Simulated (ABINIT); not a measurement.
# Quasiparticle gap of CdCl2 (P-4m2) in ABINIT

Wanted: ground state, empty states, screening and self-energy for CdCl2 (P-4m2).

Calculated with ABINIT 10.8.3; LDA and many-body steps on it, plane waves.

## 1. Starting point

The structure is tetragonal, space group P-4m2 (No. 115). The conventional cell has a = 4.077 Å, b = 4.077 Å, c = 5.347 Å, α = 90.00°, β = 90.00°, γ = 90.00°. Nearest to Cd lie 4 Cl at 2.49 Å. Nearest to Cl lie 2 Cd at 2.49 Å. Farther neighbours and most contacts between anions are not listed.

The cell and positions are those that the Materials Project relaxed with its own functionals (PBE, PBE+U or r2SCAN), kept fixed.

## 2. Ground state

This step: ABINIT 10.8.3; DFT, LDA, plane waves, norm-conserving pseudopotentials.

The ground-state density comes first.

Contents of run.abi:

```
acell 3*1.0 Angstrom
rprim 
  4.077075690000 0.000000000000 0.000000000000
  0.000000000000 4.077075690000 0.000000000000
  0.000000000000 0.000000000000 5.346555530000
ntypat 2
znucl 48 17
natom 3
typat 1 2 2
xred 
  0.500000000000 0.500000000000 0.500000000000
  0.000000000000 0.500000000000 0.231148640000
  0.500000000000 0.000000000000 0.768851360000
pp_dirpath "pseudos"
pseudos "Cd.upf, Cl.upf"
ecut 47
ngkpt 6 6 4
nshiftk 1
shiftk 0 0 0
kptopt 1
chksymbreak 0
nband 22
occopt 1
tolvrs 1e-10
nstep 60
prtwf 0
optforces 0
optstress 0
indata_prefix "in"
outdata_prefix "out"
tmpdata_prefix "tmp"
```

On the command line:

```console
> OMP_NUM_THREADS=1 mpirun -n 4 abinit run.abi > log
```

Numbers of over 12 decimals in the logs are rounded to 6 here.

What it wrote:

```text
.Version 10.8.3 of ABINIT. v10.8.2 released Aug 2026.

 Symmetries : space group P-4 m 2 (#115); Bravais tP (primitive tetrag.)
================================================================================
 Values of the parameters that define the memory need of the present run
     intxc =       0    ionmov =       0      iscf =       7    lmnmax =       6
     lnmax =       6     mgfft =      64  mpssoang =       3    mqgrid =    3119
     natom =       3  nloc_mem =       1    nspden =       1   nspinor =       1
    nsppol =       1      nsym =       8    n1xccc =    2501    ntypat =       2
    occopt =       1   xclevel =       1
-    mband =          22        mffmem =           1         mkmem =           8
       mpw =        9262          nfft =      147456          nkpt =          30
================================================================================
  Rough estimation (10% accuracy) of disk space for files :
================================================================================

--------------------------------------------------------------------------------
------------- Echo of variables that govern the present computation ------------
--------------------------------------------------------------------------------
 -outvars: echo values of preprocessed input variables --------
            acell      1.8897261259E+00  1.8897261259E+00  1.8897261259E+00 Bohr

      chksymbreak           0
             ecut      4.70000000E+01 Hartree
-          fftalg         312

              ixc       -1012
              kpt      0.00000000E+00  0.00000000E+00  0.00000000E+00
                       1.66666667E-01  0.00000000E+00  0.00000000E+00
                       3.33333333E-01  0.00000000E+00  0.00000000E+00
                       5.00000000E-01  0.00000000E+00  0.00000000E+00
                       1.66666667E-01  1.66666667E-01  0.00000000E+00
                       3.33333333E-01  1.66666667E-01  0.00000000E+00
                       5.00000000E-01  1.66666667E-01  0.00000000E+00
                       3.33333333E-01  3.33333333E-01  0.00000000E+00
                       5.00000000E-01  3.33333333E-01  0.00000000E+00
   [... 19 further rows ...]
                       5.00000000E-01  3.33333333E-01  5.00000000E-01
                       5.00000000E-01  5.00000000E-01  5.00000000E-01
         kptrlatt        6    0    0      0    6    0      0    0    4
          kptrlen      4.04141027E+01
P           mkmem           8
            natom           3
            nband          22
            ngfft          48      48      64
             nkpt          30
            nstep          60
             nsym           8
           ntypat           2
              occ      2.000000  2.000000  2.000000  2.000000  2.000000  2.000000
                       2.000000  2.000000  2.000000  2.000000  2.000000  2.000000
                       2.000000  2.000000  2.000000  2.000000  2.000000  0.000000
                       0.000000  0.000000  0.000000  0.000000
        optforces           0
        optstress           0
            prtwf           0
            rprim      4.0770756900E+00  0.0000000000E+00  0.0000000000E+00
[...]
spgroup         115

           tolvrs      1.00000000E-10

             xred      5.0000000000E-01  5.0000000000E-01  5.0000000000E-01
[...]
znucl       48.00000   17.00000

================================================================================

 chkinp: Checking input parameters for consistency.

================================================================================
== DATASET  1 ==================================================================
-   mpi_nproc: 4, omp_nthreads: 1 (-1 if OMP is not activated)

--- !DatasetInfo
iteration_state: {dtset: 1, }
dimensions: {natom: 3, nkpt: 30, mband: 22, nsppol: 1, nspinor: 1, nspden: 1, mpw: 9262, }
cutoff_energies: {ecut:  47.0, pawecutdg:  -1.0, }
electrons: {nelect:   3.40000000E+01, charge:   0.00000000E+00, occopt:   1.00000000E+00, tsmear:   1.00000000E-02, }

 Real(R)+Recip(G) space primitive vectors, cartesian coordinates (Bohr,Bohr^-1):
 R(1)=  7.7045564  0.0000000  0.0000000  G(1)=  0.1297933  0.0000000  0.0000000
 R(2)=  0.0000000  7.7045564  0.0000000  G(2)=  0.0000000  0.1297933  0.0000000
 R(3)=  0.0000000  0.0000000 10.1035257  G(3)=  0.0000000  0.0000000  0.0989754
 Unit cell volume ucvol=  5.9974720E+02 bohr^3
 Angles (23,13,12)=  9.00000000E+01  9.00000000E+01  9.00000000E+01 degrees

 getcut: wavevector=  0.0000  0.0000  0.0000  ngfft=  48  48  64
         ecut(hartree)=     47.000   => boxcut(ratio)=   2.01874

--- Pseudopotential description ------------------------------------------------
- Cd Generated using ONCVPSP code by D. R. Hamann
- 48.00000  20.00000  180309                  znucl, zion, pspdat
12 -1012 2 -1 1336                            pspcod,pspxc,lmax,lloc,mmax
     nproj     2     2     2
  pspatm : epsatm=   23.37058476
         --- l  ekb(1:nproj) -->
[...]
pspatm: atomic psp has been read  and splines computed

- Cl Generated using ONCVPSP code by D. R. Hamann
- 17.00000   7.00000  180309                  znucl, zion, pspdat
12 -1012 2 -1 1016                            pspcod,pspxc,lmax,lloc,mmax
     nproj     2     2     2
  pspatm : epsatm=    8.88507506
         --- l  ekb(1:nproj) -->
[...]
pspatm: atomic psp has been read  and splines computed

   1.39878499E+03                                ecore*ucvol(ha*bohr**3)
--------------------------------------------------------------------------------

_setup2: Arith. and geom. avg. npw (full set) are    9230.896    9230.887

================================================================================

--- !BeginCycle
iteration_state: {dtset: 1, }
solver: {iscf: 7, nstep: 60, nline: 4, wfoptalg: 0, }
tolerances: {tolvrs: 1.00E-10, }

     iter   Etot(hartree)      deltaE(h)  residm     vres2
 ETOT  1  -201.65649138445    -2.017E+02 4.707E+00 2.442E+04
 ETOT  2  -203.71820473464    -2.062E+00 1.137E+00 3.533E+04
 ETOT  3  -207.62755326479    -3.909E+00 3.161E-01 4.469E+03
 ETOT  4  -207.95039549166    -3.228E-01 6.657E-02 2.241E+03
 ETOT  5  -208.10017233156    -1.498E-01 1.154E-02 7.907E+02
 ETOT  6  -208.16259546100    -6.242E-02 3.952E-03 2.410E+02
 ETOT  7  -208.18289849342    -2.030E-02 4.460E-03 5.064E+01
 ETOT  8  -208.18776473503    -4.866E-03 3.328E-03 7.210E+00
 ETOT  9  -208.18846432727    -6.996E-04 5.075E-03 7.783E-01
 ETOT 10  -208.18854741057    -8.308E-05 1.566E-03 1.896E-04
 ETOT 11  -208.18854759274    -1.822E-07 3.558E-04 6.276E-06
 ETOT 12  -208.18854759463    -1.885E-09 4.586E-04 1.006E-05
 ETOT 13  -208.18854759590    -1.271E-09 2.018E-04 1.287E-06
 ETOT 14  -208.18854759601    -1.055E-10 2.261E-04 1.574E-08
 ETOT 15  -208.18854759601    -4.178E-12 1.257E-04 9.379E-10
 ETOT 16  -208.18854759601     3.553E-12 2.063E-05 2.328E-10
 ETOT 17  -208.18854759601    -3.695E-13 7.738E-05 6.693E-11

 At SCF step   17       vres2   =  6.69E-11 < tolvrs=  1.00E-10 =>converged.

--- !ResultsGS
iteration_state: {dtset: 1, }
comment   : Summary of ground state results
lattice_vectors:
- [  7.7045564,   0.0000000,   0.0000000, ]
- [  0.0000000,   7.7045564,   0.0000000, ]
- [  0.0000000,   0.0000000,  10.1035257, ]
lattice_lengths: [   7.70456,    7.70456,   10.10353, ]
lattice_angles: [ 90.000,  90.000,  90.000, ] # degrees, (23, 13, 12)
lattice_volume:   5.9974720E+02
convergence: {deltae: -3.695E-13, res2:  6.693E-11, residm:  7.738E-05, diffor:  0.000E+00, }
etotal    :  -2.08188548E+02
entropy   :   0.00000000E+00
fermie    :   5.08637623E-04
cartesian_stress_tensor: null
pressure_GPa: null
xred      :
- [  5.0000E-01,   5.0000E-01,   5.0000E-01, Cd]
- [  0.0000E+00,   5.0000E-01,   2.3115E-01, Cl]
- [  5.0000E-01,   0.0000E+00,   7.6885E-01, Cl]
cartesian_forces: null
force_length_stats: {min: null, max: null, mean: null, }

 Integrated electronic density in atomic spheres:
 ------------------------------------------------
 Atom  Sphere_radius  Integrated_density
[...]
2        2.00000          5.02669485
    3        2.00000          5.02669485
================================================================================

 ----iterations are completed or convergence reached----

 Mean square residual over all n,k,spin=   14.843E-08; max=  77.382E-06
 reduced coordinates (array xred) for    3 atoms
       0.500000000000      0.500000000000      0.500000000000
       0.000000000000      0.500000000000      0.231148640000
       0.500000000000      0.000000000000      0.768851360000
 rms dE/dt=  0.0000E+00; max dE/dt=  0.0000E+00; dE/dt below (all hartree)
    1       0.000000000000      0.000000000000      0.000000000000
    2       0.000000000000      0.000000000000      0.000000000000
    3       0.000000000000      0.000000000000      0.000000000000

 cartesian coordinates (angstrom) at end:
    1      2.038538     2.038538     2.673278
    2      0.000000     2.038538     1.235849
    3      2.038538     0.000000     4.110706
 length scales=  1.889726125908  1.889726125908  1.889726125908 bohr
              =  1.000000000000  1.000000000000  1.000000000000 angstroms
 prteigrs : about to open file out_EIG
 Fermi (or HOMO) energy (hartree) =   0.00051   Average Vxc (hartree)=  -0.31991
 Eigenvalues (hartree) for nkpt=  30  k points:
 kpt#   1, nband= 22, wtk=  0.00694, kpt=  0.0000  0.0000  0.0000 (reduced coord)
  -3.67799   -2.25137   -2.25052   -2.25052   -0.49035   -0.47495   -0.24296   -0.24296
  -0.23437   -0.23127   -0.22602   -0.09128   -0.04882   -0.04882   -0.00297    0.00051
   0.00051    0.10011    0.21149    0.29271    0.34388    0.34388
 prteigrs : prtvol=0 or 1, do not print more k-points.

--- !EnergyTerms
iteration_state     : {dtset: 1, }
comment             : Components of total free energy in Hartree
kinetic             :  7.25033964347265E+01
hartree             :  8.15525647131358E+01
xc                  : -3.29349488438488E+01
Ewald energy        : -9.92106006037047E+01
psp_core            :  2.33229096517980E+00
local_psp           : -2.40711031405798E+02
non_local_psp       :  8.27978114430327E+00
total_energy        : -2.08188547596006E+02
total_energy_eV     : -5.66509898062472E+03
band_energy         : -2.56767706724149E+01

== END DATASET(S) ==============================================================
================================================================================

 -outvars: echo values of variables after computation  --------
           etotal     -2.0818854760E+02
            nband          22
             nkpt          30
          spgroup         115
 [... the other variables as echoed above ...]

 Calculation completed.
```

Run time: 77 s. Hardware: 4 MPI ranks of Arm Neoverse V1, shared host; peak memory 0.45 GiB; 5.2 min of CPU time.

Numbers from this step:

| Quantity | Value |
| --- | --- |
| total energy | -5665.0990 eV |
| gap | 2.710 eV |
| k of the valence top | 0, 0, 0 |
| k of the conduction bottom | 0, 0, 0 |
| least direct gap | 2.710 eV |

The gap is direct, at Γ.

(Continued in part 2 of 3.)

[Paths, hosts, dates, memory and timing lines, banners, echoed tables and standing remarks are left out of the program output.]

[Logs are printed without paths, hosts, clocks, repeated set-up lines and the standing remarks that a program may print on its own settings, such as how far it seeks lower states.]

[Runs of the session that timed out or met a known fault of the program may be left out.]

[Hosts, paths, dates, database ids (printed as entryN), source tags and the programs' standing remarks are cut or masked in the printed files.]

[G0W0 gaps are taken among the corrected bands and points alone; a level outside them can change the order at an edge.]

[Where the unnamed code stands beside ABINIT at settings called matched, ABINIT's density can come from a denser mesh and the files from another edition; pairs whose starting gaps differed by over 0.03 eV were left out, so agreement reads better than it is.]
